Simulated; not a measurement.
# The valence band of GaSe as photoemission sees it, part 3 of 4

Aim: the valence spectrum of GaSe from He I to hard X-rays, and which orbitals make each feature.

DFT, PBEsol, plane-wave PAW, default files, scalar-relativistic (the session's first sound run).

So far. Step 2 (The base run): At this level the gap is 1.11 eV on the path.

The database entry behind the starting cell differs from later determinations by our own check (a about 0.4 % short), so it need not match the best structure at ambient conditions.

## (4) With LDA

This step: DFT, LDA, plane-wave PAW, default files, scalar-relativistic.

The run is repeated with LDA on the same cell, to see how much the levels hang on the functional.

input.yaml reads:

```yaml
crystal:
  lattice:
    - [3.742, 0.0, 0.0]
    - [-1.871, 3.240667061, 0.0]
    - [0.0, 0.0, 15.919]
  atoms:
    - { symbol: Se, position: [0.6666666667, 0.3333333333, 0.4] }
    - { symbol: Se, position: [0.3333333333, 0.6666666667, 0.9] }
    - { symbol: Se, position: [0.6666666667, 0.3333333333, 0.1] }
    - { symbol: Se, position: [0.3333333333, 0.6666666667, 0.6] }
    - { symbol: Ga, position: [0.6666666667, 0.3333333333, 0.823] }
    - { symbol: Ga, position: [0.3333333333, 0.6666666667, 0.323] }
    - { symbol: Ga, position: [0.6666666667, 0.3333333333, 0.677] }
    - { symbol: Ga, position: [0.3333333333, 0.6666666667, 0.177] }
kpoints:
  mp_grid: { grid: [6, 6, 2] }
  band_path:
    path:
      - [[0.0, 0.0, 0.0], [0.5, 0.0, 0.0], [0.333333, 0.333333, 0.0], [0.0, 0.0, 0.0], [0.0, 0.0, 0.5], [0.5, 0.0, 0.5], [0.333333, 0.333333, 0.5], [0.0, 0.0, 0.5]]
      - [[0.5, 0.0, 0.5], [0.5, 0.0, 0.0]]
      - [[0.333333, 0.333333, 0.5], [0.333333, 0.333333, 0.0]]
    npoints: 10
scf:
  occupations: { method: fermi_dirac, width: 0.02 }
  n_extra_bands: 20
hamiltonian:
  xc: lda
  pseudopotentials: { kind: paw }
output:
  forces: true
  stress: true
  dos:
    projected: true
    de: 0.05
    e_range: [-30, 12]
    nscf_kmesh: { grid: [12, 12, 4] }
  fatbands: true
```

On the command line:

```bash
$ dft run input.yaml --threads 4 --pin off --max-ram 8192MiB --backend cpu --events-out ev --progress --plain --runs-dir out
```

Numbers of over 12 decimals in the logs are rounded to 6 here.

Log:

```text
[...]
Crystal: 8 atoms, lattice volume = 193.043 Å³
Basis set: ecut = 420 eV, 3797 PW (Γ)
Bands: 78, of which v1, the nominal top of the filled ones, is band 58 counted from 1 (57 counted from 0)
Symmetry: 24 space group operations
[...]
k-points: 14 of 72
[...]
SCF iter   1: F=—  HF=-36365.148064 eV  |F-HF|=—  |Δ(HF+E_count)|=         —  Δρ=4.94e-3  dr2=2.35e-2  ethr=1.77e-3  ⟨swp⟩=6.0  Hψ=4297  notcnv=0  defer=10
[...]
SCF iter   7: F=-36365.141068 eV  HF=-36365.141068 eV  |F-HF|=1.80e-8  |Δ(HF+E_count)|=   3.58e-7  Δρ=3.60e-6  dr2=4.63e-8  ethr=8.62e-11  ⟨swp⟩=7.9  Hψ=5309  notcnv=0
SCF 1 converged in 7 iterations: F = -36365.141068 eV  dr2 = 4.63e-8
[...]
SCF converged after 7 iterations
Free energy (F): -36365.141068 eV
[...]
Internal energy: -36365.141068 eV  (E = F + TS)
E sigma→0 (E₀):  -36365.141068 eV
Fermi energy:    7.595896 eV
[...]
--- Forces (eV/Å), atoms counted from 1 ---
  atom   1  Se    -0.00000000     0.00000000    -0.57402549
  atom   2  Se    -0.00000000    -0.00000000    -0.57402549
  atom   3  Se     0.00000000     0.00000000     0.57402549
  atom   4  Se     0.00000000    -0.00000000     0.57402549
  atom   5  Ga     0.00000000    -0.00000000     1.23104201
  atom   6  Ga    -0.00000000     0.00000000     1.23104201
  atom   7  Ga     0.00000000    -0.00000000    -1.23104201
  atom   8  Ga    -0.00000000     0.00000000    -1.23104201
  max |Σ_I F_I| component: 2.22e-16 eV/Å
--- Stress (GPa, compression-positive) ---
       -2.608229       0.000000       0.000000
       -0.000000      -2.608229       0.000000
        0.000000       0.000000      -0.249162
  P = ⅓ Tr σ = -1.8219 GPa (-18.219 kbar)
--- Band table (eV; the first three rows and the last of 14) ---
  k-point 0: bands = [... 54 lower, 6.0644, 6.2076, 6.2076, 7.1076, 8.0846, 9.1834, 9.4503, 9.5194, ... 16 higher]
  k-point 1: bands = [... 54 lower, 6.1634, 6.1634, 6.1796, 6.1796, 8.7789, 8.7789, 9.4841, 9.4841, ... 16 higher]
  k-point 2: bands = [... 54 lower, 5.6708, 5.8530, 5.8576, 6.7929, 9.4393, 9.5408, 9.8076, 9.9023, ... 16 higher]
  k-point 13: bands = [... 54 lower, 4.3721, 4.3721, 5.2030, 5.2030, 8.6171, 8.6171, 9.6164, 9.6164, ... 16 higher]
```

Elapsed: 24 s, on 4 threads of Arm Neoverse V2, shared host; peak memory 0.99 GiB.

Numbers from this step:

```
free energy                  : -36365.1411 eV
Fermi energy                 : 7.596 eV
pressure                     : -1.822 GPa
gap on the k-mesh            : 0.9770 eV
gap on the path              : 0.977 eV
least direct gap on the path : 0.977 eV
```

The electronic bands at the labelled points (eV, zero at the valence-band maximum; v1 is the highest filled band, c1 the lowest empty one):

```tsv
point	v4	v3	v2	v1	c1	c2	c3	c4
Γ	-1.04	-0.90	-0.90	0.00	0.98	2.08	2.34	2.41
halfway	-1.76	-1.56	-1.25	-0.80	1.72	2.32	2.34	2.48
M	-2.31	-2.14	-2.08	-1.94	1.08	1.19	1.82	1.96
halfway	-2.57	-2.52	-1.99	-1.95	1.86	1.89	1.95	2.72
K	-2.34	-2.34	-2.16	-2.16	1.24	1.87	2.72	2.72
halfway	-2.19	-1.99	-1.18	-0.99	2.36	2.69	2.80	3.06
Γ	-1.04	-0.90	-0.90	0.00	0.98	2.08	2.34	2.41
halfway	-0.99	-0.91	-0.91	-0.34	1.25	1.97	2.35	2.40
A	-0.94	-0.94	-0.93	-0.93	1.67	1.67	2.38	2.38
halfway	-1.63	-1.63	-0.92	-0.92	1.93	1.93	2.46	2.46
L	-2.23	-2.23	-2.16	-2.16	1.39	1.39	1.61	1.61
halfway	-2.39	-2.39	-2.04	-2.04	1.88	1.88	2.25	2.25
H	-2.73	-2.73	-1.91	-1.91	1.51	1.51	2.51	2.51
halfway	-2.27	-2.27	-1.01	-1.01	2.57	2.57	2.90	2.90
A	-0.94	-0.94	-0.93	-0.93	1.67	1.67	2.38	2.38
jump to L	-2.23	-2.23	-2.16	-2.16	1.39	1.39	1.61	1.61
halfway	-2.24	-2.23	-2.10	-2.02	1.15	1.33	1.68	1.86
M	-2.31	-2.14	-2.08	-1.94	1.08	1.19	1.82	1.96
jump to H	-2.73	-2.73	-1.91	-1.91	1.51	1.51	2.51	2.51
halfway	-2.55	-2.55	-2.00	-2.00	1.31	1.75	2.60	2.60
K	-2.34	-2.34	-2.16	-2.16	1.24	1.87	2.72	2.72
```

Of the projections kept (Se s, Se p, Ga s, Ga p, not projected), the largest for each band there; the rest of the weight can lie on other orbitals:

```tsv
point	v4	v3	v2	v1	c1	c2	c3	c4
Γ	Se p 0.91	Se p 0.90	Se p 0.90	Se p 0.75	Ga s 0.35	Se p 0.38	Ga p 0.43	Ga p 0.50
M	Se p 0.81	Se p 0.79	Se p 0.79	Se p 0.54	Ga s 0.49	Ga p 0.51	Ga p 0.47	Se p 0.40
K	Ga p 0.49	Ga p 0.49	Se p 0.86	Se p 0.86	Ga p 0.52	Ga p 0.53	Ga s 0.53	Ga s 0.53
Γ	Se p 0.91	Se p 0.90	Se p 0.90	Se p 0.75	Ga s 0.35	Se p 0.38	Ga p 0.43	Ga p 0.50
A	Se p 0.90	Se p 0.90	Se p 0.68	Se p 0.68	Se p 0.33	Se p 0.33	Ga p 0.46	Ga p 0.46
L	Se p 0.58	Se p 0.58	Se p 0.79	Se p 0.79	Se p 0.32	Se p 0.32	Se p 0.35	Se p 0.35
```

The DOS has structure finer than the step of the table below, so its rows give means over 1 eV, whole bins alone (the curve runs from -16.8 to 8.62 eV). Peaks (eV: height): total -15.3: 67.4, -15.1: 93.6, -14.7: 33.6; Se 4p -6.2: 2.94, -4.2: 3.83, -2.3: 7.19, -2.1: 7.79; Ga 4p 1.9: 2.50, 3.8: 4.17, 4.5: 4.83, 6.6: 2.33; Se 4s -15.2: 2.14, -12.6: 7.35, -7.1: 0.957; Ga 4s -7.4: 5.35, -7.1: 4.01, -6.2: 2.09, 2.4: 2.28.

DOS against E, zero at the valence-band maximum; means over each step; values in states/eV/cell:

```tsv
E (eV)	total	Se 4p	Ga 4p	Se 4s	Ga 4s	Ga 3d
-16	0	0	0	0	0	0
-15	40.0	0.0955	0.124	0.542	0.0553	39.2
-14	1.24	0.0200	0.175	0.779	0.195	0.0727
-13	5.73	0.0658	0.893	3.95	0.321	0.486
-12	1.03	0.00329	0.137	0.778	0.0128	0.0978
-11	0	0	0	0	0	0
-10	0	0	0	0	0	0
-9	0	0	0	0	0	0
-8	0.276	0.0855	0.0143	0.00541	0.167	0.00154
-7	3.73	0.871	0.486	0.312	2.02	0.0195
-6	2.35	1.14	0.340	0.0758	0.764	0.00603
-5	1.24	0.633	0.0995	0.124	0.370	0.00508
-4	4.26	2.54	1.30	0.122	0.250	0.0142
-3	5.59	3.96	1.33	0.0817	0.165	0.0249
-2	7.77	5.66	1.69	0.118	0.212	0.0355
-1	2.59	1.89	0.518	0.0297	0.0976	0.0124
0	0.194	0.139	0.0374	0.00353	0.00944	8.5e-4
1	0.428	0.135	0.157	0.0263	0.0796	0.00132
2	5.25	1.83	1.75	0.229	1.10	0.0141
3	2.90	0.951	0.848	0.109	0.800	0.00384
4	6.11	1.16	3.52	0.224	0.309	0.00913
5	5.00	0.968	2.63	0.155	0.307	0.00472
6	2.75	0.300	1.52	0.0617	0.113	0.00167
7	5.48	0.415	1.83	0.0842	0.0998	0.00219
8	5.24	0.274	1.04	0.0594	0.115	0.00216
```

Simulated valence spectra by photon energy, shown to 13 eV, since a deeper line would dwarf them at some energies; the 100 % can be that line's tail at the edge; this run's widths, added to any smearing of the DOS itself: Gaussian 0.15 eV, Lorentzian 0.05 eV plus 0.08 an eV of depth. Table of intensity by binding energy, zero at the valence-band maximum; values in % of the maximum within 13 eV:

```tsv
binding energy (eV)	21.2 eV	40.8 eV	400 eV	1486.7 eV	9251.7 eV
-1	0.860	1.40	1.66	1.70	0.776
0	2.70	3.32	2.50	3.58	1.71
1	33.3	33.9	13.4	32.6	15.6
2	97.3	97.4	36.0	92.9	44.3
3	60.5	61.5	23.8	59.4	28.9
4	43.8	47.0	19.6	47.8	26.9
5	12.4	17.5	9.76	20.4	16.9
6	17.1	25.3	13.4	29.3	25.4
7	12.8	29.5	17.6	39.7	45.0
8	3.70	10.1	10.2	13.8	12.6
9	1.01	5.54	10.4	8.52	5.22
10	0.530	6.55	14.5	10.8	6.12
11	0.341	10.4	23.3	18.1	12.1
12	-	25.0	48.0	47.5	44.9
```

Spectra as before, but with a recipe of its own (widths, and in some runs the light), which changes peak heights and what is resolved: Gaussian 0.15 eV, Lorentzian 0.05 eV plus 0.08 times the binding energy, linear light, analyser at 0°, Fermi edge at 77 K; some photon energies differ too.

Side by side:

```tsv
quantity	this run	base run	difference
gap on the path (eV)	0.977	1.1107	-0.134
least direct gap on the path (eV)	0.977	1.1107	-0.134
gap on the k-mesh (eV)	0.97703	1.1107	-0.134
```

The two runs differ clearly in the gap on the k-mesh: 0.977 eV against 1.11 eV.

At this level the gap is 0.98 eV on the path.

## (5) A coarser DOS mesh

This step: DFT, PBEsol, plane-wave PAW, default files, scalar-relativistic.

A coarser mesh is cheaper; this run shows what it does to the DOS.

input.yaml, the sections that differ from step 4:

```yaml
kpoints:
  mp_grid: { grid: [6, 6, 2] }
hamiltonian:
  xc: pbesol
  pseudopotentials: { kind: paw }
output:
  forces: true
  stress: true
  dos:
    projected: true
    de: 0.05
    e_range: [-30, 12]
    nscf_kmesh: { grid: [6, 6, 2] }
# crystal, scf: as in step 4
```

Log:

```text
[...]
Crystal: 8 atoms, lattice volume = 193.043 Å³
Basis set: ecut = 420 eV, 3797 PW (Γ), exchange–correlation on 54×54×216 points (8 copies of the dense FFT grid, shifted against one another)
Bands: 78, of which v1, the nominal top of the filled ones, is band 58 counted from 1 (57 counted from 0)
Symmetry: 24 space group operations
[...]
k-points: 14 of 72
[...]
SCF iter   1: F=—  HF=-36673.934017 eV  |F-HF|=—  |Δ(HF+E_count)|=         —  Δρ=2.79e-3  dr2=1.64e-2  ethr=1.77e-3  ⟨swp⟩=6.0  Hψ=4376  notcnv=0  defer=10
[...]
SCF iter   7: F=-36673.929002 eV  HF=-36673.929002 eV  |F-HF|=7.69e-8  |Δ(HF+E_count)|=   9.95e-7  Δρ=4.10e-6  dr2=3.92e-8  ethr=8.62e-11  ⟨swp⟩=7.9  Hψ=5326  notcnv=0
SCF 1 converged in 7 iterations: F = -36673.929002 eV  dr2 = 3.92e-8
[...]
SCF converged after 7 iterations
Free energy (F): -36673.929002 eV
[...]
Internal energy: -36673.929002 eV  (E = F + TS)
E sigma→0 (E₀):  -36673.929002 eV
Fermi energy:    7.845697 eV
[...]
--- Forces (eV/Å), atoms counted from 1 ---
  atom   1  Se    -0.00000000    -0.00000000    -0.41655658
  atom   2  Se    -0.00000000    -0.00000000    -0.41655658
  atom   3  Se    -0.00000000    -0.00000000     0.41655658
  atom   4  Se    -0.00000000     0.00000000     0.41655658
  atom   5  Ga    -0.00000000     0.00000000     1.23885321
  atom   6  Ga    -0.00000000     0.00000000     1.23885321
  atom   7  Ga     0.00000000    -0.00000000    -1.23885321
  atom   8  Ga    -0.00000000    -0.00000000    -1.23885321
  max |Σ_I F_I| component: 4.44e-16 eV/Å
--- Stress (GPa, compression-positive) ---
       -0.827559      -0.000000       0.000000
        0.000000      -0.827559       0.000000
        0.000000       0.000000       2.030928
  P = ⅓ Tr σ = 0.1253 GPa (1.253 kbar)
--- Band table (eV; the first three rows and the last of 14) ---
  k-point 0: bands = [... 54 lower, 6.2422, 6.3848, 6.3848, 7.2916, 8.4024, 9.4505, 9.6986, 9.7764, ... 16 higher]
  k-point 1: bands = [... 54 lower, 6.3408, 6.3408, 6.3949, 6.3949, 9.0589, 9.0589, 9.7351, 9.7351, ... 16 higher]
  k-point 2: bands = [... 54 lower, 5.8481, 6.0335, 6.0455, 6.9794, 9.7253, 9.7659, 10.0779, 10.1207, ... 16 higher]
  k-point 13: bands = [... 54 lower, 4.5650, 4.5650, 5.3803, 5.3803, 8.8090, 8.8090, 9.8830, 9.8830, ... 16 higher]
```

The job ended after 4.9 s (4 threads; peak memory 0.7 GiB; 18 s of CPU time).

Numbers from this step:

```
free energy       : -36673.9290 eV
Fermi energy      : 7.846 eV
pressure          : 0.1253 GPa
gap on the k-mesh : 1.111 eV
```

The DOS has structure finer than the step of the table below, so its rows give means over 1 eV, whole bins alone (the curve runs from -16.7 to 8.63 eV). Peaks (eV: height): total -15.2: 68.0, -15.0: 92.6, -14.6: 34.6, 4.7: 12.9; Se 4p -4.1: 4.38, -3.1: 7.79, -2.2: 7.83, -2.0: 8.37; Ga 4p -3.1: 2.92, 3.7: 3.63, 4.7: 6.20, 6.3: 3.01; Se 4s -15.1: 2.33, -12.5: 7.61, -7.1: 1.00; Ga 4s -7.4: 5.69, -7.1: 4.31, -6.1: 2.01, 2.4: 2.40.

Table of DOS by E, zero at the valence-band maximum; means over each step; values in states/eV/cell:

```tsv
E (eV)	total	Se 4p	Ga 4p	Se 4s	Ga 4s	Ga 3d
-16	0	0	0	0	0	0
-15	39.5	0.0972	0.133	0.581	0.0575	38.6
-14	1.50	0.0166	0.137	0.619	0.160	0.565
-13	5.80	0.0688	0.911	3.94	0.349	0.523
-12	1.20	0.00516	0.165	0.888	0.0207	0.120
-11	0	0	0	0	0	0
-10	0	0	0	0	0	0
-9	0	0	0	0	0	0
-8	0.0650	0.0206	0.00369	0.00142	0.0385	3.7e-4
-7	3.94	0.954	0.503	0.316	2.12	0.0211
-6	2.31	1.14	0.332	0.0792	0.735	0.00617
-5	1.25	0.645	0.107	0.119	0.366	0.00518
-4	4.06	2.40	1.24	0.125	0.253	0.0132
-3	6.04	4.28	1.43	0.0874	0.171	0.0278
-2	7.69	5.61	1.67	0.108	0.205	0.0360
-1	2.54	1.83	0.515	0.0320	0.104	0.0123
0	0.123	0.0879	0.0246	0.00216	0.00605	5.5e-4
1	0.216	0.0652	0.0857	0.0136	0.0359	7.1e-4
2	5.19	1.75	1.80	0.236	1.05	0.0145
3	2.94	0.996	0.740	0.104	0.905	0.00386
4	5.53	1.06	3.10	0.232	0.319	0.00816
5	5.92	1.15	3.17	0.169	0.335	0.00620
6	2.86	0.258	1.53	0.0628	0.0899	0.00186
7	5.07	0.376	1.66	0.0760	0.100	0.00193
8	4.81	0.289	1.01	0.0487	0.126	0.00194
```

The two runs compared:

```tsv
quantity	this run	base run	difference
gap on the k-mesh (eV)	1.1107	1.1107	-1.2e-14
```

## (6) Another try

In this try the input is made faulty on purpose, to show what that does.

This step: DFT, PBEsol, plane-wave PAW, default files, scalar-relativistic; changed: hamiltonian.hubbard = {"sites": [{"species": "Ga", "l": "p", "u_eff": 40.0}]}, scf.max_iter = 80.

input.yaml: that of step 5 with these lines changed.

```diff
@@ -19,2 +19,3 @@
   n_extra_bands: 20
+  max_iter: 80
 hamiltonian:
@@ -22,2 +23,3 @@
   pseudopotentials: { kind: paw }
+  hubbard: { sites: [{ species: Ga, l: p, u_eff: 40.0 }] }
 output:
@@ -29,2 +31,2 @@
     e_range: [-30, 12]
-    nscf_kmesh: { grid: [6, 6, 2] }
+    nscf_kmesh: { grid: [12, 12, 4] }
```

Log:

```text
Se: projections on atomic orbitals take those of the free atom [Ar] 3d10 4s2 4p4, of charge +0.00 (hamiltonian.pseudopotentials.projection_atoms); the dataset's partial waves leave at most 2.3e-6 of an orbital's norm unspanned inside its sphere
Ga: projections on atomic orbitals take those of the free atom [Ar] 3d10 4s2 4p1, of charge +0.00 (hamiltonian.pseudopotentials.projection_atoms); the dataset's partial waves leave at most 1.1e-6 of an orbital's norm unspanned inside its sphere
[...]
Crystal: 8 atoms, lattice volume = 193.043 Å³
Basis set: ecut = 420 eV, 3797 PW (Γ), exchange–correlation on 54×54×216 points (8 copies of the dense FFT grid, shifted against one another)
Bands: 78, of which v1, the nominal top of the filled ones, is band 58 counted from 1 (57 counted from 0)
Symmetry: 24 space group operations
[...]
k-points: 14 of 72
[...]
SCF iter   1: F=—  HF=-36610.101815 eV  |F-HF|=—  |Δ(HF+E_count)|=         —  Δρ=6.44e-2  dr2=1.55e1  ethr=3.10e-3  ⟨swp⟩=7.9  Hψ=4973  notcnv=0  defer=82
[...]
SCF iter   9: F=-36610.095486 eV  HF=-36610.095486 eV  |F-HF|=7.76e-9  |Δ(HF+E_count)|=   1.55e-7  Δρ=3.23e-6  dr2=1.11e-8  ethr=8.62e-11  ⟨swp⟩=26.5  Hψ=10427  notcnv=0
SCF 1 converged in 9 iterations: F = -36610.095486 eV  dr2 = 1.11e-8
[...]
SCF converged after 9 iterations
Free energy (F): -36610.095486 eV
[...]
Internal energy: -36610.093956 eV  (E = F + TS)
E sigma→0 (E₀):  -36610.094721 eV
Entropy (-TS):   -0.001530 eV (-0.191 meV/atom)
Fermi energy:    9.883234 eV
[...]
--- Forces (eV/Å), atoms counted from 1 ---
  atom   1  Se     0.00000000     0.00000000     2.77519787
  atom   2  Se     0.00000000    -0.00000000     2.77519787
  atom   3  Se    -0.00000000     0.00000000    -2.77519787
  atom   4  Se    -0.00000000    -0.00000000    -2.77519787
  atom   5  Ga     0.00000000    -0.00000000     4.26680687
  atom   6  Ga     0.00000000     0.00000000     4.26680687
  atom   7  Ga    -0.00000000    -0.00000000    -4.26680687
  atom   8  Ga     0.00000000     0.00000000    -4.26680687
  max |Σ_I F_I| component: 8.88e-16 eV/Å
--- Stress (GPa, compression-positive) ---
       47.204835      -0.000000       0.000000
        0.000000      47.204835       0.000000
        0.000000       0.000000      40.566652
  P = ⅓ Tr σ = 44.9921 GPa (449.921 kbar)
--- Band table (eV; the first three rows and the last of 14) ---
  k-point 0: bands = [... 54 lower, 8.7702, 8.7702, 8.8702, 8.8702, 10.2398, 11.4107, 12.8922, 13.2869, ... 16 higher]
  k-point 1: bands = [... 54 lower, 8.8348, 8.8348, 8.8348, 8.8348, 10.9224, 10.9224, 13.0830, 13.0830, ... 16 higher]
  k-point 2: bands = [... 54 lower, 8.7514, 8.7776, 8.9027, 9.1807, 11.0036, 11.4248, 13.1708, 13.7857, ... 16 higher]
  k-point 13: bands = [... 54 lower, 7.9331, 7.9331, 10.0320, 10.0320, 11.2915, 11.2915, 15.1929, 15.1929, ... 16 higher]
Occupation matrices written to <dir>
```

The job ended after 14 s (4 threads; peak memory 1.1 GiB; 55 s of CPU time).

Residual by cycle:

cycle, log10 residual and a bar from the least value:
```
        1        1.2 ##############################
        2        0.9 #############################
        3       -0.4 #########################
        4       -1.7 #####################
        5       -2.6 ##################
        6       -3.9 #############
        7       -5.4 #########
        8       -6.3 ######
        9       -8.0
```

The run finished. A setting was moved off its sound value on purpose, so it serves as a test and not as the result.

The fault put into the input: an enormous or negative U (hamiltonian.hubbard).

Side by side:

```tsv
quantity	this run	sound run	difference
Fermi energy (eV)	9.8832	7.8457	2.04
pressure (GPa)	44.992	0.12527	44.9
share of occupied states in no projected shell (of the occupied states in the window)	0.0143	0.0028	0.0115
```

One result that differs is the pressure, 45.0 GPa against 0.125 GPa.

(Part 3 of 4 ends here.)

[Logs are printed without paths, hosts, clocks, repeated set-up lines and the standing remarks that a program may print on its own settings, such as how far it seeks lower states.]

[Hosts, paths, dates, database ids (printed as entryN), source tags and the programs' standing remarks are cut or masked in the printed files.]

[Maps of the electrostatic potential energy from the program leave out the sawtooth potential of an applied field or a dipole correction, so their vacuum need not be flat; work functions include it.]

[Peak lists hold at most the 14 tallest peaks of each spectrum; further lines can be left out.]
